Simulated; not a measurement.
## Pulling apart: apex to apex contact, between Pt (111) faces with pyramids

Aim: conductance and force as the electrodes are drawn apart.

The experiment to be reproduced. Histograms of clean platinum break junctions at 4.2 K peak at 1.4 to 1.8 G0 for contacts of one atom (Smit et al., Nature (2002), arXiv:cond-mat/0208407).

Calculated with an electronic-structure code; DFT PBE, plane waves, PAW; relaxation of a junction, electrodes held but for their tips, in the first sound run; inputs show where later runs differ.

## Step 1: The structure

The cell holds 62 atoms: 62 Pt. Cell: a = 8.422 Å, b = 8.422 Å, c = 21.834 Å, α = 90.0°, β = 90.0°, γ = 60.0°. Regions: lower lead, 31 atoms (31 Pt); upper lead, 31 atoms (31 Pt). The structure is stacked along c, and the current runs across the ab planes.

## Step 2: Relaxing the junction, displacement -1 Å

The electrodes' tips relax, while 54 atoms stay at the lead's spacing, so that the ends still repeat as a lead. A lower cutoff serves here, since only the geometry is wanted. The trace starts at a displacement of -1.0 Å from the geometry as built.

The input, input.yaml:

```yaml
crystal:
  lattice:
    - [8.4216417639, 0.0, 0.0]
    - [4.210820882, 7.2933557091, 0.0]
    - [0.0, 0.0, 21.8343263677]
  atoms:
    - { symbol: Pt, position: [0.722222222, 0.722222222, 0.0] }
    - { symbol: Pt, position: [0.722222222, 0.055555556, 0.0] }
    - { symbol: Pt, position: [0.722222222, 0.388888889, 0.0] }
    - { symbol: Pt, position: [0.055555556, 0.722222222, 0.0] }
    - { symbol: Pt, position: [0.055555556, 0.055555556, 0.0] }
    - { symbol: Pt, position: [0.055555556, 0.388888889, 0.0] }
    - { symbol: Pt, position: [0.388888889, 0.722222222, 0.0] }
    - { symbol: Pt, position: [0.388888889, 0.055555556, 0.0] }
    - { symbol: Pt, position: [0.388888889, 0.388888889, 0.0] }
    - { symbol: Pt, position: [0.833333333, 0.833333333, 0.104976015] }
    - { symbol: Pt, position: [0.833333333, 0.166666667, 0.104976015] }
    - { symbol: Pt, position: [0.833333333, 0.5, 0.104976015] }
    - { symbol: Pt, position: [0.166666667, 0.833333333, 0.104976015] }
    - { symbol: Pt, position: [0.166666667, 0.166666667, 0.104976015] }
    - { symbol: Pt, position: [0.166666667, 0.5, 0.104976015] }
    - { symbol: Pt, position: [0.5, 0.833333333, 0.104976015] }
    - { symbol: Pt, position: [0.5, 0.166666667, 0.104976015] }
    - { symbol: Pt, position: [0.5, 0.5, 0.104976015] }
    - { symbol: Pt, position: [0.944444444, 0.944444444, 0.20995203] }
    - { symbol: Pt, position: [0.944444444, 0.277777778, 0.20995203] }
    - { symbol: Pt, position: [0.944444444, 0.611111111, 0.20995203] }
    - { symbol: Pt, position: [0.277777778, 0.944444444, 0.20995203] }
    - { symbol: Pt, position: [0.277777778, 0.277777778, 0.20995203] }
    - { symbol: Pt, position: [0.277777778, 0.611111111, 0.20995203] }
    - { symbol: Pt, position: [0.611111111, 0.944444444, 0.20995203] }
    - { symbol: Pt, position: [0.611111111, 0.277777778, 0.20995203] }
    - { symbol: Pt, position: [0.611111111, 0.611111111, 0.20995203] }
    - { symbol: Pt, position: [0.388888889, 0.388888889, 0.314928044] }
    - { symbol: Pt, position: [0.722222222, 0.388888889, 0.314928044] }
    - { symbol: Pt, position: [0.388888889, 0.722222222, 0.314928044] }
    - { symbol: Pt, position: [0.5, 0.5, 0.397289258] }
    - { symbol: Pt, position: [0.5, 0.5, 0.497734728] }
    - { symbol: Pt, position: [0.611111111, 0.611111111, 0.580095941] }
    - { symbol: Pt, position: [0.277777778, 0.611111111, 0.580095941] }
    - { symbol: Pt, position: [0.611111111, 0.277777778, 0.580095941] }
    - { symbol: Pt, position: [0.388888889, 0.388888889, 0.685071956] }
    - { symbol: Pt, position: [0.388888889, 0.722222222, 0.685071956] }
    - { symbol: Pt, position: [0.388888889, 0.055555556, 0.685071956] }
    - { symbol: Pt, position: [0.722222222, 0.388888889, 0.685071956] }
    - { symbol: Pt, position: [0.722222222, 0.722222222, 0.685071956] }
    - { symbol: Pt, position: [0.722222222, 0.055555556, 0.685071956] }
    - { symbol: Pt, position: [0.055555556, 0.388888889, 0.685071956] }
    - { symbol: Pt, position: [0.055555556, 0.722222222, 0.685071956] }
    - { symbol: Pt, position: [0.055555556, 0.055555556, 0.685071956] }
    - { symbol: Pt, position: [0.5, 0.5, 0.79004797] }
    - { symbol: Pt, position: [0.5, 0.833333333, 0.79004797] }
    - { symbol: Pt, position: [0.5, 0.166666667, 0.79004797] }
    - { symbol: Pt, position: [0.833333333, 0.5, 0.79004797] }
    - { symbol: Pt, position: [0.833333333, 0.833333333, 0.79004797] }
    - { symbol: Pt, position: [0.833333333, 0.166666667, 0.79004797] }
    - { symbol: Pt, position: [0.166666667, 0.5, 0.79004797] }
    - { symbol: Pt, position: [0.166666667, 0.833333333, 0.79004797] }
    - { symbol: Pt, position: [0.166666667, 0.166666667, 0.79004797] }
    - { symbol: Pt, position: [0.611111111, 0.611111111, 0.895023985] }
    - { symbol: Pt, position: [0.611111111, 0.944444444, 0.895023985] }
    - { symbol: Pt, position: [0.611111111, 0.277777778, 0.895023985] }
    - { symbol: Pt, position: [0.944444444, 0.611111111, 0.895023985] }
    - { symbol: Pt, position: [0.944444444, 0.944444444, 0.895023985] }
    - { symbol: Pt, position: [0.944444444, 0.277777778, 0.895023985] }
    - { symbol: Pt, position: [0.277777778, 0.611111111, 0.895023985] }
    - { symbol: Pt, position: [0.277777778, 0.944444444, 0.895023985] }
    - { symbol: Pt, position: [0.277777778, 0.277777778, 0.895023985] }
kpoints:
  mp_grid: { grid: [2, 2, 1] }
scf:
  occupations: { method: fermi_dirac, width: 0.1 }
hamiltonian:
  xc: pbe
relax:
  constraints:
    - { sites: [0, 1, 2, 3, 4, 5, 6, 7, 8, 9, 10, 11, 12, 13, 14, 15, 16, 17, 18, 19, 20, 21, 22, 23, 24, 25, 26, 35, 36, 37, 38, 39, 40, 41, 42, 43, 44, 45, 46, 47, 48, 49, 50, 51, 52, 53, 54, 55, 56, 57, 58, 59, 60, 61] }
  f_tol: 0.06
  max_steps: 35
basis:
  ecutwfc: "350 eV"
```

On the command line:

```bash
> dft run input.yaml --threads 8 --pin off --max-ram 20480MiB --backend cpu --events-out ev --progress --plain --runs-dir out
```

Numbers of over 12 decimals in the logs are rounded to 6 here.

Output:

```text
Warning: basis.ecutwfc = 350 eV is below the records' recommended 420 eV, and the density's cutoff is lower with it unless basis.ecutrho_ratio is high enough to keep the records' density cutoff: compare with a run at a higher cutoff
Engine: dft, aarch64-unknown-linux-gnu
Pseudopotentials: kind: paw
Pseudopotential: Pt, paw, valence charge 18, recommended cutoff 420 eV (normal), Pt.paw
Functional definition: PBE
  parameter kappa = 0.804
  parameter beta = 0.066725
  exchange = pbe_x(kappa = kappa, mu = beta*pi^2/3)
  correlation = pbe_c(beta = beta)
Crystal: 62 atoms, lattice volume = 1341.109 Å³
Basis set: ecut = 350 eV, 19861 PW (Γ), exchange–correlation on 108×108×270 points (8 copies of the dense FFT grid, shifted against one another)
Bands: 670, of which v1, the nominal top of the filled ones, is band 558 counted from 1 (557 counted from 0)
Symmetry: 12 space group operations
Space group: P-3m1 (ITA 164), of the structure as read, at distance tolerance 1.1e-4 Å
k-points: 2 of 4
Non-local potential: Pt, projectors of the file, l = 0: 3, l = 1: 2, l = 2: 2, l = 3: 1
PAW form: soft (Blöchl's): semilocal exchange-correlation on the pseudo side does not see the compensation charge
PAW one-centre angular grid: Pt, 590 points (default); XC on 64 Gauss nodes
Initial density: superposition of atomic densities (neutral atoms: chi_scale 0, normalization atom), corrected by the library's trained network
Initial wavefunctions: pseudopotential atomic-orbital guess
Functional: x = pbe(κ = 0.804, μ = 0.219515), c = pbe(β = 0.066725)
SCF iter   1: F=—  HF=-776412.192406 eV  |F-HF|=—  |Δ(HF+E_count)|=         —  Δρ=1.45e-2  dr2=4.89e1  ethr=1.77e-3  ⟨swp⟩=6.5  Hψ=4567  notcnv=0  defer=97
preconditioner: auto → LDOS  [metal: Δε(μ)=0.051 eV  Ē_g=7.446 eV  σ=0.100 eV  W_gap=0.13  n_scr=414 (ndim 8)  ℏωp=25.2 eV  f_vac=0.227  D(μ)=90.22/eV (n_scr^D=972)  β→1.0]
SCF iter   2: F=—  HF=-776411.729012 eV  |F-HF|=—  |Δ(HF+E_count)|=   4.63e-1  Δρ=4.36e-3  dr2=1.14e0  ethr=1.77e-3  ⟨swp⟩=1.5  Hψ=1547  notcnv=0  defer=111
SCF iter   3: F=—  HF=-776411.721454 eV  |F-HF|=—  |Δ(HF+E_count)|=   7.56e-3  Δρ=1.85e-3  dr2=1.75e-1  ethr=1.02e-4  ⟨swp⟩=2.0  Hψ=1602  notcnv=0  defer=119
SCF iter   4: F=—  HF=-776411.711326 eV  |F-HF|=—  |Δ(HF+E_count)|=   1.01e-2  Δρ=7.78e-4  dr2=2.24e-2  ethr=1.57e-5  ⟨swp⟩=2.0  Hψ=2214  notcnv=0  defer=119
SCF iter   5: F=—  HF=-776411.708424 eV  |F-HF|=—  |Δ(HF+E_count)|=   2.90e-3  Δρ=3.56e-4  dr2=5.87e-3  ethr=2.01e-6  ⟨swp⟩=3.0  Hψ=2476  notcnv=0  defer=119
SCF iter   6: F=—  HF=-776411.707720 eV  |F-HF|=—  |Δ(HF+E_count)|=   7.04e-4  Δρ=1.48e-4  dr2=8.00e-4  ethr=5.26e-7  ⟨swp⟩=2.5  Hψ=2137  notcnv=0  defer=118
SCF iter   7: F=—  HF=-776411.707712 eV  |F-HF|=—  |Δ(HF+E_count)|=   7.91e-6  Δρ=7.36e-5  dr2=2.04e-4  ethr=7.17e-8  ⟨swp⟩=2.0  Hψ=1882  notcnv=0  defer=118
SCF iter   8: F=-776411.707661 eV  HF=-776411.707697 eV  |F-HF|=3.56e-5  |Δ(HF+E_count)|=   1.53e-5  Δρ=2.73e-5  dr2=3.72e-5  ethr=8.06e-9  ⟨swp⟩=2.5  Hψ=4058  notcnv=0
SCF 1 converged in 8 iterations: F = -776411.707661 eV  dr2 = 3.72e-5
  greatest PAW one-centre occupation: 1.000 electrons in one spin orbital (limit 2), on the Pt atom at site 31 (counted from 0), in its partial waves of l = 0
relax step   1: F+E_penalty+E_count = -776411.70766103 eV  Δ(F+E_penalty+E_count) = +0.000e0 eV  max|allowed force component| = 2.207e0 eV/Å  Δτ_max = 0.0000 Å  (8 SCF iters, dr2 threshold 9.00e-5 eV, accepted)
Initial density: handed on by an earlier stage of this run
Initial wavefunctions: those handed on with the density
iter 1 solved again at ethr=4.84e-4 eV; its pass at ethr=3.10e-3 eV (dr2=5.41e0 eV) is discarded
SCF iter   1: F=—  HF=-776413.475070 eV  |F-HF|=—  |Δ(HF+E_count)|=         —  Δρ=1.34e-2  dr2=4.76e0  ethr=4.84e-4  ⟨swp⟩=1.0  Hψ=4433  notcnv=0  defer=119
preconditioner: auto → LDOS  [metal: Δε(μ)=0.011 eV  Ē_g=7.544 eV  σ=0.100 eV  W_gap=0.03  n_scr=414 (ndim 8)  ℏωp=25.2 eV  f_vac=0.232  D(μ)=100.75/eV (n_scr^D=1116)  β→1.0]
SCF iter   2: F=—  HF=-776413.261370 eV  |F-HF|=—  |Δ(HF+E_count)|=   2.14e-1  Δρ=4.17e-3  dr2=6.20e-1  ethr=4.26e-4  ⟨swp⟩=2.0  Hψ=1962  notcnv=0  defer=119
SCF iter   3: F=—  HF=-776413.270917 eV  |F-HF|=—  |Δ(HF+E_count)|=   9.55e-3  Δρ=3.44e-3  dr2=2.99e-1  ethr=5.55e-5  ⟨swp⟩=2.0  Hψ=2164  notcnv=0  defer=119
SCF iter   4: F=—  HF=-776413.203296 eV  |F-HF|=—  |Δ(HF+E_count)|=   6.76e-2  Δρ=8.47e-4  dr2=2.74e-2  ethr=2.68e-5  ⟨swp⟩=2.5  Hψ=2100  notcnv=0  defer=119
SCF iter   5: F=—  HF=-776413.199548 eV  |F-HF|=—  |Δ(HF+E_count)|=   3.75e-3  Δρ=3.44e-4  dr2=3.13e-3  ethr=2.46e-6  ⟨swp⟩=3.0  Hψ=2259  notcnv=0  defer=120
SCF iter   6: F=—  HF=-776413.199533 eV  |F-HF|=—  |Δ(HF+E_count)|=   1.51e-5  Δρ=1.32e-4  dr2=6.91e-4  ethr=2.80e-7  ⟨swp⟩=2.0  Hψ=1854  notcnv=0  defer=120
SCF iter   7: F=—  HF=-776413.199510 eV  |F-HF|=—  |Δ(HF+E_count)|=   2.29e-5  Δρ=6.90e-5  dr2=2.31e-4  ethr=6.19e-8  ⟨swp⟩=2.0  Hψ=1886  notcnv=0  defer=120
SCF iter   8: F=-776413.199471 eV  HF=-776413.199497 eV  |F-HF|=2.67e-5  |Δ(HF+E_count)|=   1.27e-5  Δρ=2.90e-5  dr2=2.86e-5  ethr=8.96e-9  ⟨swp⟩=2.5  Hψ=4281  notcnv=0
SCF 2 converged in 8 iterations: F = -776413.199471 eV  dr2 = 2.86e-5
relax step   2: F+E_penalty+E_count = -776413.19947067 eV  Δ(F+E_penalty+E_count) = -1.492e0 eV  max|allowed force component| = 1.804e-1 eV/Å  Δτ_max = 0.1949 Å  (8 SCF iters, dr2 threshold 1.00e-4 eV, accepted)
SCF iter   1: F=—  HF=-776413.208628 eV  |F-HF|=—  |Δ(HF+E_count)|=         —  Δρ=1.10e-3  dr2=9.46e-2  ethr=1.80e-5  ⟨swp⟩=2.0  Hψ=2273  notcnv=0  defer=120
preconditioner: auto → LDOS  [metal: Δε(μ)=0.010 eV  Ē_g=7.544 eV  σ=0.100 eV  W_gap=0.03  n_scr=414 (ndim 8)  ℏωp=25.2 eV  f_vac=0.232  D(μ)=99.07/eV (n_scr^D=1080)  β→1.0]
SCF iter   2: F=—  HF=-776413.207056 eV  |F-HF|=—  |Δ(HF+E_count)|=   1.57e-3  Δρ=2.88e-4  dr2=2.75e-3  ethr=8.47e-6  ⟨swp⟩=1.0  Hψ=1542  notcnv=0  defer=120
SCF iter   3: F=—  HF=-776413.207028 eV  |F-HF|=—  |Δ(HF+E_count)|=   2.78e-5  Δρ=2.36e-4  dr2=1.33e-3  ethr=2.47e-7  ⟨swp⟩=3.0  Hψ=2823  notcnv=0  defer=120
SCF iter   4: F=—  HF=-776413.206838 eV  |F-HF|=—  |Δ(HF+E_count)|=   1.89e-4  Δρ=7.74e-5  dr2=2.17e-4  ethr=1.20e-7  ⟨swp⟩=2.0  Hψ=2239  notcnv=0  defer=120
SCF iter   5: F=—  HF=-776413.206742 eV  |F-HF|=—  |Δ(HF+E_count)|=   9.59e-5  Δρ=4.22e-5  dr2=6.37e-5  ethr=1.95e-8  ⟨swp⟩=2.0  Hψ=1849  notcnv=0  defer=120
SCF iter   6: F=—  HF=-776413.206263 eV  |F-HF|=—  |Δ(HF+E_count)|=   4.79e-4  Δρ=1.31e-5  dr2=4.39e-6  ethr=5.71e-9  ⟨swp⟩=2.0  Hψ=1858  notcnv=0  defer=120
[...]
relax step   4: F+E_penalty+E_count = -776413.20663483 eV  Δ(F+E_penalty+E_count) = -3.720e-4 eV  max|allowed force component| = 3.560e-2 eV/Å  Δτ_max = 0.0029 Å  (7 SCF iters, accepted)
SCF converged after 7 iterations
Free energy (F): -776413.206635 eV
Harris-Foulkes:  -776413.206635 eV  (|F-HF|=5.48e-8)
Internal energy: -776410.016511 eV  (E = F + TS)
E sigma→0 (E₀):  -776411.611573 eV
Entropy (-TS):   -3.190123 eV (-51.454 meV/atom)
Fermi energy:    14.540877 eV
--- Per-component energies (eV) ---
  E_band       = -17438.551606
  E_kinetic    = 39485.215443
  E_local      = -557698.268804  (includes V_loc(G=0)·N_el)
  E_nonlocal   = 12386.943754
  E_hartree    = 262499.846345
  E_xc         = -16196.096316
  E_vxc        = -18727.486753  (∫ρ·V_xc dr)
  E_paw        = -586143.830703  (= ΣΔE_a)
  E_vpaw       = -17884.653759  (= ΣTr[D̂ρ^β])
  E_aug_tail   = 0.032869  (compensation charges beyond the density's cutoff)
  E_ewald      = 69256.140901
  E_smearing   = -3.190123  (= −TS)
  E_closure    = 0.000000  (closes the sum)
  Σ components = -776413.206635   (vs F -776413.206635, Δ=0.00e0)
--- Forces (eV/Å), atoms counted from 1 ---
  atom   1  Pt     0.00877052     0.00506366     0.00896521
  atom   2  Pt    -0.00000000    -0.01012733     0.00896521
  atom   3  Pt     0.05122853    -0.02957680    -0.00947094
  atom   4  Pt    -0.00877052     0.00506366     0.00896521
  atom   5  Pt    -0.02177064    -0.01256928    -0.04978910
  atom   6  Pt     0.00000000     0.02513857    -0.04978910
  atom   7  Pt     0.00000000     0.05915361    -0.00947094
  atom   8  Pt     0.02177064    -0.01256928    -0.04978910
  atom   9  Pt    -0.05122853    -0.02957680    -0.00947094
  atom  10  Pt    -0.00000000    -0.00000000    -0.13375004
  atom  11  Pt    -0.08058246     0.06423732     0.01049535
  atom  12  Pt    -0.09592238     0.03766779     0.01049535
  atom  13  Pt     0.01533993    -0.10190512     0.01049535
  atom  14  Pt     0.00000000     0.00000000     0.09434257
  atom  15  Pt     0.09592238     0.03766779     0.01049535
  atom  16  Pt    -0.01533993    -0.10190512     0.01049535
  atom  17  Pt     0.08058246     0.06423732     0.01049535
  atom  18  Pt    -0.00000000    -0.00000000    -0.37784018
  atom  19  Pt    -0.11762866    -0.06791294     0.14149550
  atom  20  Pt     0.38426033    -0.22185281     0.35552679
  atom  21  Pt     0.00000000     0.13582588     0.14149550
  atom  22  Pt     0.00000000     0.44370561     0.35552679
  atom  23  Pt    -0.38426033    -0.22185281     0.35552679
  atom  24  Pt    -0.93278762     0.53854519    -0.60269846
  atom  25  Pt     0.11762866    -0.06791294     0.14149550
  atom  26  Pt    -0.00000000    -1.07709037    -0.60269846
  atom  27  Pt     0.93278762     0.53854519    -0.60269846
  atom  28  Pt    -0.00009473    -0.00005469     0.00668805
  atom  29  Pt     0.00009473    -0.00005469     0.00668805
  atom  30  Pt     0.00000000     0.00010938     0.00668805
  atom  31  Pt     0.00000000     0.00000000    -0.03560356
  atom  32  Pt    -0.00000000    -0.00000000     0.03560356
  atom  33  Pt     0.00009473     0.00005469    -0.00668805
  atom  34  Pt    -0.00009473     0.00005469    -0.00668805
  atom  35  Pt    -0.00000000    -0.00010938    -0.00668805
  atom  36  Pt    -0.93278762    -0.53854519     0.60269846
  atom  37  Pt     0.00000000     1.07709037     0.60269846
  atom  38  Pt    -0.11762866     0.06791294    -0.14149550
  atom  39  Pt     0.93278762    -0.53854519     0.60269846
  atom  40  Pt     0.38426033     0.22185281    -0.35552679
[...]
atom  51  Pt     0.09592238    -0.03766779    -0.01049535
  atom  52  Pt     0.08058246    -0.06423732    -0.01049535
  atom  53  Pt     0.00000000     0.00000000     0.13375004
  atom  54  Pt     0.05122853     0.02957680     0.00947094
  atom  55  Pt    -0.02177064     0.01256928     0.04978910
  atom  56  Pt    -0.00000000    -0.05915361     0.00947094
  atom  57  Pt    -0.00000000    -0.02513857     0.04978910
  atom  58  Pt     0.02177064     0.01256928     0.04978910
  atom  59  Pt     0.00877052    -0.00506366    -0.00896521
  atom  60  Pt    -0.05122853     0.02957680     0.00947094
  atom  61  Pt     0.00000000     0.01012733    -0.00896521
  atom  62  Pt    -0.00877052    -0.00506366    -0.00896521
  max |Σ_I F_I| component: 2.60e-16 eV/Å
--- Relaxed structure (4 steps of the walk, 4 accepted, 0 SCFs on fresh bases) ---
  F+E_penalty+E_count = -776413.20663483 eV   max|allowed force component| = 3.560e-2 eV/Å
  atoms:
    - { symbol: Pt, position: [0.722222, 0.722222222, 1.6129033077765464e-10] }
    - { symbol: Pt, position: [0.722222222, 0.055555556, 1.6129033077765464e-10] }
    - { symbol: Pt, position: [0.722222, 0.388888889, 1.6129033077765464e-10] }
    - { symbol: Pt, position: [0.055556, 0.722222222, 1.6129033077765464e-10] }
    - { symbol: Pt, position: [0.055556, 0.055556, 1.6129033077765464e-10] }
    - { symbol: Pt, position: [0.055556, 0.388889, 1.6129033077765464e-10] }
    - { symbol: Pt, position: [0.388888889, 0.722222, 1.6129033077765464e-10] }
    - { symbol: Pt, position: [0.388889, 0.055556, 1.6129033077765464e-10] }
    - { symbol: Pt, position: [0.388888889, 0.388889, 1.6129033077765464e-10] }
    - { symbol: Pt, position: [0.833333, 0.833333, 0.104976] }
    - { symbol: Pt, position: [0.833333333, 0.166666667, 0.104976] }
    - { symbol: Pt, position: [0.833333, 0.5, 0.104976] }
    - { symbol: Pt, position: [0.166667, 0.833333333, 0.104976] }
    - { symbol: Pt, position: [0.166667, 0.166667, 0.104976] }
    - { symbol: Pt, position: [0.166667, 0.500000, 0.104976] }
    - { symbol: Pt, position: [0.5, 0.833333, 0.104976] }
    - { symbol: Pt, position: [0.500000, 0.166667, 0.104976] }
    - { symbol: Pt, position: [0.500000, 0.5, 0.104976] }
    - { symbol: Pt, position: [0.944444, 0.944444, 0.209952] }
    - { symbol: Pt, position: [0.944444444, 0.277778, 0.209952] }
    - { symbol: Pt, position: [0.944444, 0.611111, 0.209952] }
    - { symbol: Pt, position: [0.277777778, 0.944444, 0.209952] }
    - { symbol: Pt, position: [0.277778, 0.277778, 0.209952] }
    - { symbol: Pt, position: [0.277777778, 0.611111111, 0.209952] }
    - { symbol: Pt, position: [0.611111, 0.944444, 0.209952] }
    - { symbol: Pt, position: [0.611111, 0.277778, 0.209952] }
    - { symbol: Pt, position: [0.611111111, 0.611111, 0.209952] }
    - { symbol: Pt, position: [0.386209, 0.386209, 0.306045] }
    - { symbol: Pt, position: [0.727583, 0.386209, 0.306045] }
    - { symbol: Pt, position: [0.386209, 0.727583, 0.306045] }
    - { symbol: Pt, position: [0.500000, 0.5, 0.393548] }
    - { symbol: Pt, position: [0.500000, 0.5, 0.501476] }
    - { symbol: Pt, position: [0.613791, 0.613791, 0.588979] }
    - { symbol: Pt, position: [0.272417, 0.613791, 0.588979] }
    - { symbol: Pt, position: [0.613791, 0.272417, 0.588979] }
    - { symbol: Pt, position: [0.388888889, 0.388889, 0.685072] }
    - { symbol: Pt, position: [0.388888889, 0.722222, 0.685072] }
    - { symbol: Pt, position: [0.388889, 0.055556, 0.685072] }
    - { symbol: Pt, position: [0.722222, 0.388888889, 0.685072] }
    - { symbol: Pt, position: [0.722222, 0.722222222, 0.685072] }
[...]
- { symbol: Pt, position: [0.166667, 0.500000, 0.790048] }
    - { symbol: Pt, position: [0.166667, 0.833333333, 0.790048] }
    - { symbol: Pt, position: [0.166667, 0.166667, 0.790048] }
    - { symbol: Pt, position: [0.611111111, 0.611111, 0.895024] }
    - { symbol: Pt, position: [0.611111, 0.944444, 0.895024] }
    - { symbol: Pt, position: [0.611111, 0.277778, 0.895024] }
    - { symbol: Pt, position: [0.944444, 0.611111, 0.895024] }
    - { symbol: Pt, position: [0.944444, 0.944444, 0.895024] }
    - { symbol: Pt, position: [0.944444444, 0.277778, 0.895024] }
    - { symbol: Pt, position: [0.277777778, 0.611111111, 0.895024] }
    - { symbol: Pt, position: [0.277777778, 0.944444, 0.895024] }
    - { symbol: Pt, position: [0.277778, 0.277778, 0.895024] }
```

Run time: 82 s. Hardware: 8 threads of Arm Neoverse V1, shared host; peak memory 5.1 GiB.

Step by step:

```csv
step,energy less that of the first step (eV),largest force component (eV/Å)
1,0.0000,2.2066
2,-1.4918,0.1804
3,-1.4986,0.0778
4,-1.4990,0.0356
```

Forces are held to the 12 operations that the run works with; a distortion that breaks them can't arise in this run.

The atoms that moved most (Å):

```csv
atom,dx,dy,dz,length
Pt35,0.000,-0.039,0.194,0.198
Pt33,0.034,0.020,0.194,0.198
Pt34,-0.034,0.020,0.194,0.198
Pt30,0.000,0.039,-0.194,0.198
Pt29,0.034,-0.020,-0.194,0.198
Pt28,-0.034,-0.020,-0.194,0.198
Pt31,0.000,0.000,-0.082,0.082
Pt32,0.000,0.000,0.082,0.082
```

Numbers from this step:

```
energy at zero smearing : -776411.6116 eV
```

The largest force component on a free atom ends at 0.036 eV/Å, under the limit of 0.06. 

[end of part 1 of 6]

[Logs are printed without paths, hosts, clocks, repeated set-up lines and the standing remarks that a program may print on its own settings, such as how far it seeks lower states.]

[Hosts, paths, dates, database ids (printed as entryN), source tags and the programs' standing remarks are cut or masked in the printed files.]
